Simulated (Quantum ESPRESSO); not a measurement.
# NaMnCl3: which magnetic order is lowest, part 2 of 2

A self-consistent run ends on one state, which hangs on the start. Several orders of NaMnCl3 are started in Quantum ESPRESSO and their energies compared.

Quantum ESPRESSO 7.5; PBE with U = 4 eV on Mn d (ortho-atomic projectors); plane waves with GBRV 1.5 PBE potentials, no spin-orbit coupling.

So far, absolute magnetization (μB): step 2 (start 1: ferro ++) 10.0.

## (3) Run 2 (antiferro +−)

The input, pw.in:

```
&CONTROL
  calculation = 'scf'
  prefix = 'pwscf'
  outdir = './tmp'
  pseudo_dir = './pseudo'
  disk_io = 'nowf'
/
&SYSTEM
  ibrav = 0
  celldm(1) = 8
  nat = 10
  ntyp = 4
  ecutwfc = 40
  ecutrho = 280
  nbnd = 59
  occupations = 'smearing'
  smearing = 'fd'
  degauss = 0.00367493
  nspin = 2
  starting_magnetization(1) = 0
  starting_magnetization(2) = 0.3
  starting_magnetization(3) = -0.3
  starting_magnetization(4) = 0
/
&ELECTRONS
  conv_thr = 2d-08
  electron_maxstep = 150
  mixing_beta = 0.3
/
ATOMIC_SPECIES
Na     22.9898 na_pbe_v1.5.uspp.F.UPF
Mn1    54.9380 mn_pbe_v1.5.uspp.F.UPF
Mn2    54.9380 mn_pbe_v1.5.uspp.F.UPF
Cl     35.4500 cl_pbe_v1.4.uspp.F.UPF
CELL_PARAMETERS alat
   0.7784490554630    0.4494377717186    1.4666636884752
  -0.7784490554630    0.4494377717186    1.4666636884752
   0.0000000000000   -0.8988755434372    1.4666636884752
ATOMIC_POSITIONS crystal
Na      0.1449000000    0.1449000000    0.1449000000
Na      0.8551000000    0.8551000000    0.8551000000
Mn1     0.3407000000    0.3407000000    0.3407000000
Mn2     0.6593000000    0.6593000000    0.6593000000
Cl      0.4490000000    0.7169000000    0.0672000000
Cl      0.0672000000    0.4490000000    0.7169000000
Cl      0.7169000000    0.0672000000    0.4490000000
Cl      0.5510000000    0.2831000000    0.9328000000
Cl      0.9328000000    0.5510000000    0.2831000000
Cl      0.2831000000    0.9328000000    0.5510000000
K_POINTS automatic
4 4 4 0 0 0
HUBBARD {ortho-atomic}
U Mn1-3d 4.0000
U Mn2-3d 4.0000
```

Launch:

```sh
OMP_NUM_THREADS=1 mpirun -n 4 pw.x -nk 4 -in pw.in > pw.out
```

Log:

```text
[banner, memory and clock lines left out]
Program PWSCF v.7.5 starts

     Message from routine setup:
     using ibrav=0 with symmetry is DISCOURAGED, use correct ibrav instead

     bravais-lattice index     =            0
     lattice parameter (alat)  =       8.0000  a.u.
     unit-cell volume          =    1576.3459 (a.u.)^3
     number of atoms/cell      =           10
     number of atomic types    =            4
     number of electrons       =        90.00
     number of Kohn-Sham states=           59
     kinetic-energy cutoff     =      40.0000  Ry
     charge density cutoff     =     280.0000  Ry
     scf convergence threshold =      2.0E-08
     mixing beta               =       0.3000
     number of iterations used =            8  plain     mixing
     Exchange-correlation=  SLA  PW   PBX  PBC
                           (   1   4   3   4   0   0   0)
     Hubbard projectors: ortho-atomic
     Hubbard parameters of DFT+U (Dudarev formulation) in eV:
     U(Mn1-3d) =  4.0000
     U(Mn2-3d) =  4.0000

     Internal variables: lda_plus_u =T, lda_plus_u_kind = 0

     Internal variables: orbital_resolved =F, hub_pot_fix =F, apply_U = F

     celldm(1)=   8.000000  celldm(2)=   0.000000  celldm(3)=   0.000000
     celldm(4)=   0.000000  celldm(5)=   0.000000  celldm(6)=   0.000000

     crystal axes: (cart. coord. in units of alat)
               a(1) = (   0.778449   0.449438   1.466664 )
               a(2) = (  -0.778449   0.449438   1.466664 )
               a(3) = (   0.000000  -0.898876   1.466664 )

     reciprocal axes: (cart. coord. in units 2 pi/alat)
               b(1) = (  0.642303  0.370834  0.227273 )
               b(2) = ( -0.642303  0.370834  0.227273 )
               b(3) = ( -0.000000 -0.741667  0.227273 )

     PseudoPot. # 1 for Na read from file:
     na_pbe_v1.5.uspp.F.UPF
     Pseudo is Ultrasoft, Zval =  9.0

     PseudoPot. # 2 for Mn read from file:
     mn_pbe_v1.5.uspp.F.UPF
     Pseudo is Ultrasoft + core correction, Zval = 15.0

     PseudoPot. # 3 for Mn read from file:
     mn_pbe_v1.5.uspp.F.UPF
     Pseudo is Ultrasoft + core correction, Zval = 15.0

     PseudoPot. # 4 for Cl read from file:
     cl_pbe_v1.4.uspp.F.UPF
     Pseudo is Ultrasoft + core correction, Zval =  7.0

     atomic species   valence    mass     pseudopotential
     Na                9.00    22.98980     Na( 1.00)
     Mn1              15.00    54.93800     Mn( 1.00)
     Mn2              15.00    54.93800     Mn( 1.00)
     Cl                7.00    35.45000     Cl( 1.00)

     Starting magnetic structure
     atomic species   magnetization
     Na              0.000
     Mn1             0.300
     Mn2            -0.300
     Cl              0.000

      3 Sym. Ops. (no inversion) found

   Cartesian axes

     site n.     atom                  positions (alat units)
         1        Na     tau(   1) = (  -0.0000000  -0.0000000   0.6375587  )
         2        Na     tau(   2) = (  -0.0000000  -0.0000000   3.7624324  )
         3        Mn1    tau(   3) = (  -0.0000000   0.0000000   1.4990770  )
         4        Mn2    tau(   4) = (  -0.0000000   0.0000000   2.9009141  )
         5        Cl     tau(   5) = (  -0.2085465   0.4635951   1.8085430  )
         6        Cl     tau(   6) = (  -0.2972118  -0.4124041   1.8085430  )
         7        Cl     tau(   7) = (   0.5057584  -0.0511910   1.8085430  )
         8        Cl     tau(   8) = (   0.2085465  -0.4635951   2.5914481  )
         9        Cl     tau(   9) = (   0.2972118   0.4124041   2.5914481  )
        10        Cl     tau(  10) = (  -0.5057584   0.0511910   2.5914481  )

     number of k points=    14  Fermi-Dirac smearing, width (Ry)=  0.0037
                       cart. coord. in units 2pi/alat
        k(    1) = (   0.0000000   0.0000000   0.0000000), wk =   0.0156250
        k(    2) = (  -0.0000000  -0.1854168   0.0568183), wk =   0.0937500
        k(    3) = (   0.0000000   0.3708337  -0.1136366), wk =   0.0468750
        k(    4) = (  -0.1605757  -0.0927084   0.1136366), wk =   0.0937500
        k(    5) = (  -0.1605757   0.4635421  -0.0568183), wk =   0.0937500
        [... 9 further k-points ...]

     Dense  grid:   124791 G-vectors     FFT dimensions: (  75,  75,  75)

     Smooth grid:    53855 G-vectors     FFT dimensions: (  60,  60,  60)

     Check: negative core charge=   -0.000017
     Generating pointlists ...
     new r_m :   0.2649 (alat units)  2.1192 (a.u.) for type    1
     new r_m :   0.2455 (alat units)  1.9639 (a.u.) for type    2
     new r_m :   0.2455 (alat units)  1.9639 (a.u.) for type    3
     new r_m :   0.2455 (alat units)  1.9639 (a.u.) for type    4

     Initial potential from superposition of free atoms

     starting charge      88.9872, renormalised to      90.0000

     negative rho (up, down):  4.602E-02 4.602E-02

     STARTING HUBBARD OCCUPATIONS:

     =================== HUBBARD OCCUPATIONS ===================
     ------------------------ ATOM    3 ------------------------
     Tr[ns(  3)] (up, down, total) =   5.00000  0.00000  5.00000
     Atomic magnetic moment for atom   3 =   5.00000
     [... lines left out ...]
     ------------------------ ATOM    4 ------------------------
     Tr[ns(  4)] (up, down, total) =   0.00000  5.00000  5.00000
     Atomic magnetic moment for atom   4 =  -5.00000
     [... lines left out ...]
     Number of occupied Hubbard levels =   10.0000

     Atomic wfc used for Hubbard projectors are orthogonalized

     Starting wfcs are   60 randomized atomic wfcs

     Self-consistent Calculation

     iteration #  1     ecut=    40.00 Ry     beta= 0.30
     Davidson diagonalization with overlap
     ethr =  1.00E-02,  avg # of iterations =  6.0

     =================== HUBBARD OCCUPATIONS ===================
     ------------------------ ATOM    3 ------------------------
     Tr[ns(  3)] (up, down, total) =   4.98170  0.17114  5.15284
     Atomic magnetic moment for atom   3 =   4.81056
     [... lines left out ...]
     ------------------------ ATOM    4 ------------------------
     Tr[ns(  4)] (up, down, total) =   0.17113  4.98165  5.15278
     Atomic magnetic moment for atom   4 =  -4.81051
     [... lines left out ...]
     Number of occupied Hubbard levels =   10.3056

     Threshold (ethr) on eigenvalues was too large:
     Diagonalizing with lowered threshold

     Davidson diagonalization with overlap
     ethr =  4.15E-04,  avg # of iterations =  4.4

     negative rho (up, down):  4.614E-02 4.614E-02

     total energy              =    -813.74111262 Ry
     estimated scf accuracy    <       0.36535727 Ry

     total magnetization       =    -0.00 Bohr mag/cell
     absolute magnetization    =     9.76 Bohr mag/cell

     iteration #  2     ecut=    40.00 Ry     beta= 0.30
     Davidson diagonalization with overlap
     ethr =  4.06E-04,  avg # of iterations =  2.5

     negative rho (up, down):  4.564E-02 4.564E-02

     total energy              =    -813.77095082 Ry
     estimated scf accuracy    <       0.07510012 Ry

     total magnetization       =     0.00 Bohr mag/cell
     absolute magnetization    =     9.73 Bohr mag/cell

     [... further iterations left out ...]

     iteration # 10     ecut=    40.00 Ry     beta= 0.30
     Davidson diagonalization with overlap
     ethr =  8.86E-11,  avg # of iterations =  3.1

     negative rho (up, down):  4.409E-02 4.409E-02

     total energy              =    -813.79059650 Ry
     estimated scf accuracy    <       0.00000003 Ry

     total magnetization       =    -0.00 Bohr mag/cell
     absolute magnetization    =     9.79 Bohr mag/cell

     iteration # 11     ecut=    40.00 Ry     beta= 0.30
     Davidson diagonalization with overlap
     ethr =  3.53E-11,  avg # of iterations =  3.0

     negative rho (up, down):  4.408E-02 4.408E-02

     Magnetic moment per site  (integrated on atomic sphere of radius R)
     atom   1 (R=0.265)  charge=  8.0968  magn= -0.0013
     atom   2 (R=0.265)  charge=  8.0968  magn=  0.0013
     atom   3 (R=0.245)  charge= 12.9780  magn=  4.4815
     atom   4 (R=0.245)  charge= 12.9780  magn= -4.4815
     atom   5 (R=0.245)  charge=  5.5820  magn=  0.0009
     atom   6 (R=0.245)  charge=  5.5820  magn=  0.0009
     atom   7 (R=0.245)  charge=  5.5820  magn=  0.0009
     atom   8 (R=0.245)  charge=  5.5820  magn= -0.0009
     atom   9 (R=0.245)  charge=  5.5820  magn= -0.0009
     atom  10 (R=0.245)  charge=  5.5820  magn= -0.0009

     End of self-consistent calculation

     =================== HUBBARD OCCUPATIONS ===================
     ------------------------ ATOM    3 ------------------------
     Tr[ns(  3)] (up, down, total) =   4.98619  0.23215  5.21834
     Atomic magnetic moment for atom   3 =   4.75404
     [... lines left out ...]
     ------------------------ ATOM    4 ------------------------
     Tr[ns(  4)] (up, down, total) =   0.23215  4.98619  5.21834
     Atomic magnetic moment for atom   4 =  -4.75404
     [... lines left out ...]
     Number of occupied Hubbard levels =   10.4367

     [... lines left out ...]
     the Fermi energy is     3.9200 ev

!    total energy              =    -813.79059674 Ry
     estimated scf accuracy    <          9.7E-09 Ry
     smearing contrib. (-TS)   =      -0.00000000 Ry
     internal energy E=F+TS    =    -813.79059674 Ry

     The total energy is F=E-TS. E is the sum of the following terms:
     one-electron contribution =    -557.44916446 Ry
     hartree contribution      =     303.53892333 Ry
     xc contribution           =    -139.18593240 Ry
     ewald contribution        =    -420.76197905 Ry
     Hubbard energy            =       0.06755584 Ry

     total magnetization       =     0.00 Bohr mag/cell
     absolute magnetization    =     9.79 Bohr mag/cell

     convergence has been achieved in  11 iterations
```

Wall time 88 s (4 MPI ranks of Intel Xeon Platinum 8488C (Sapphire Rapids), shared host); peak memory 1.2 GiB.

Spin moment in the atom's sphere by atom:

```csv
atom,spin moment in the atom's sphere (μB)
Na1,0.00
Na2,0.00
Mn3,4.48
Mn4,-4.48
Cl5,0.00
Cl6,0.00
Cl7,0.00
Cl8,0.00
Cl9,0.00
Cl10,0.00
```

This step gave:

| Quantity | Value |
| --- | --- |
| smearing term TS | 1.20e-11 eV |
| magnetization | 0 μB |
| absolute magnetization | 9.792 μB |
| final state | antiferromagnetic |

Spin density in the ac plane of the conventional cell at fractional y = 0.000, with atoms of Na and Mn and Cl within 0.2 Å of it.

Ten even steps from '_' (-4.1 e/Å³) to '@' (5.3 e/Å³), each cell a mean:
```
====================================
====================================
====================================
====================================
====================================
====================================
====================================
__::============================--..
__::============================--__
====================================
====================================
====================================
====================================
====================================
====================================
@@**============================++%%
**++==============================++
====================================
====================================
====================================
====================================
====================================
====================================
====================================
```
Columns run along a (6.6 Å), rows up along c (18.6 Å), edges of the conventional cell, whose origin can differ from the input's. Atoms in or near the plane, at fractional coordinates: Na at (0.00, 0.14), Na at (0.00, 0.86), Mn at (0.00, 0.34), Mn at (0.00, 0.66), Cl at (0.37, 0.08), Cl at (0.32, 0.74), Cl at (0.63, 0.92), Cl at (0.68, 0.26).

Valence density in the ac plane of the conventional cell at fractional y = 0.000, with atoms of Na and Mn and Cl within 0.2 Å of it. It is the smooth field of the valence electrons, not physical close to the nuclei.

Ten steps, logarithmic in the rise over the least value, from '0' (0 e/Å³) to '9' (20 e/Å³), each cell a mean:
```
000000000123320000
000000001342442000
530000001344431014
962000000011100048
310112110000000002
001344442000000000
111344442000000001
862122210000000148
873100000122322258
210000000244443211
000000000134442100
000000000001110000
000012210000000000
001244442100000000
321244442100000013
973112211000000159
752000000012332236
000000000134344210
000000000124443100
530000000001110014
962011221000000048
310134444200000012
000134344210000000
000011221100000000
```
Columns run along a (6.6 Å), rows up along c (18.6 Å), edges of the conventional cell, whose origin can differ from the input's. Atoms in or near the plane, at fractional coordinates: Na at (0.00, 0.14), Na at (0.00, 0.86), Mn at (0.00, 0.34), Mn at (0.00, 0.66), Cl at (0.37, 0.08), Cl at (0.32, 0.74), Cl at (0.63, 0.92), Cl at (0.68, 0.26).

## (4) Start 3: no spin polarisation

Changes to pw.in since step 3:

```diff
@@ -11,3 +11,3 @@
   nat = 10
-  ntyp = 4
+  ntyp = 3
   ecutwfc = 40
@@ -18,7 +18,2 @@
   degauss = 0.00367493
-  nspin = 2
-  starting_magnetization(1) = 0
-  starting_magnetization(2) = 0.3
-  starting_magnetization(3) = -0.3
-  starting_magnetization(4) = 0
 /
@@ -31,4 +26,3 @@
 Na     22.9898 na_pbe_v1.5.uspp.F.UPF
-Mn1    54.9380 mn_pbe_v1.5.uspp.F.UPF
-Mn2    54.9380 mn_pbe_v1.5.uspp.F.UPF
+Mn     54.9380 mn_pbe_v1.5.uspp.F.UPF
 Cl     35.4500 cl_pbe_v1.4.uspp.F.UPF
@@ -41,4 +35,4 @@
 Na      0.8551000000    0.8551000000    0.8551000000
-Mn1     0.3407000000    0.3407000000    0.3407000000
-Mn2     0.6593000000    0.6593000000    0.6593000000
+Mn      0.3407000000    0.3407000000    0.3407000000
+Mn      0.6593000000    0.6593000000    0.6593000000
 Cl      0.4490000000    0.7169000000    0.0672000000
@@ -52,3 +46,2 @@
 HUBBARD {ortho-atomic}
-U Mn1-3d 4.0000
-U Mn2-3d 4.0000
+U Mn-3d 4.0000
```

Log:

```text
     [... lines left out ...]
Program PWSCF v.7.5 starts
     [... lines left out ...]
     number of atoms/cell      =           10
     [... lines left out ...]
     number of electrons       =        90.00
     number of Kohn-Sham states=           59
     kinetic-energy cutoff     =      40.0000  Ry
     charge density cutoff     =     280.0000  Ry
     scf convergence threshold =      2.0E-08
     [... lines left out ...]
      6 Sym. Ops., with inversion, found
     [... lines left out ...]
     number of k points=    14  Fermi-Dirac smearing, width (Ry)=  0.0037
     [... lines left out ...]
     iteration # 17     ecut=    40.00 Ry     beta= 0.30
     [... lines left out ...]
     Tr[ns(  3)] =   5.55327
     [... lines left out ...]
     Tr[ns(  4)] =   5.55327
     [... lines left out ...]
     the Fermi energy is     3.7557 ev
!    total energy              =    -813.09231807 Ry
     estimated scf accuracy    <          1.0E-08 Ry
     smearing contrib. (-TS)   =      -0.00938584 Ry
     [... lines left out ...]
     convergence has been achieved in  17 iterations
```

Elapsed: 67 s, on 4 MPI ranks; peak memory 0.98 GiB; 4.5 min of CPU time.

Read from the output:

| Quantity | Value |
| --- | --- |
| smearing term TS | 0.1277 eV |
| final state | non-magnetic (no spin polarisation) |

## (5) Ranking

An order is kept where moments of 0.15 μB or more survive with the typed signs; meshes match where a doubled cell samples the same k points as the first cell.

Orders:

```csv
start,final state,typed order kept,energy over the lowest (meV a seeded atom),largest site moment (μB),net moment (μB a cell of the first run),mesh matched,CPU time (s)
ferro ++,ferromagnetic,yes,0,4.486,10,yes,327.2
antiferro +-,antiferromagnetic,yes,1.412,4.482,0,yes,349.3
no spin polarisation,non-magnetic,-,4752,0,0,yes,268.7
```

## (6) Occupations of the corrected shells in the lowest state

Occupations of the Hubbard shells:

```csv
block,type,shell,spin,electrons,occupation numbers
3,Mn,3d,up,4.987,0.996 0.996 0.998 0.998 0.998
3,Mn,3d,down,0.231,0.019 0.020 0.020 0.086 0.086
4,Mn,3d,up,4.987,0.996 0.996 0.998 0.998 0.998
4,Mn,3d,down,0.231,0.019 0.020 0.020 0.086 0.086
```

## (7) What came out

| Property | Result |
| --- | --- |
| lowest state found | ferromagnetic (from ferro ++) |
| largest site moment | 4.49 μB |
| next state with moments | antiferromagnetic, 1.41 meV a seeded atom higher |
| state without moments (under the same U) | 4752 meV a seeded atom higher |

What this shows: The two lowest states lie so close that the mesh, the smearing, the functional or spin–orbit coupling could swap them. Under a U the spinless run pays the Hubbard penalty of a partly filled shell, so its energy overstates what forming the moments gains. This is the lowest of 3 collinear or spinless starts, no proof of the ground state.

[Logs and program files are shortened in this print: banners, set-up blocks, solver, clock and traceback lines can be left out without a mark of their own.]

[Logs are printed without paths, hosts, clocks, repeated set-up lines and the standing remarks that a program may print on its own settings, such as how far it seeks lower states.]

[Hosts, paths, dates, database ids (printed as entryN), source tags and the programs' standing remarks are cut or masked in the printed files.]

[Where a cell is said to come from a database of computed structures, the database is the Materials Project.]
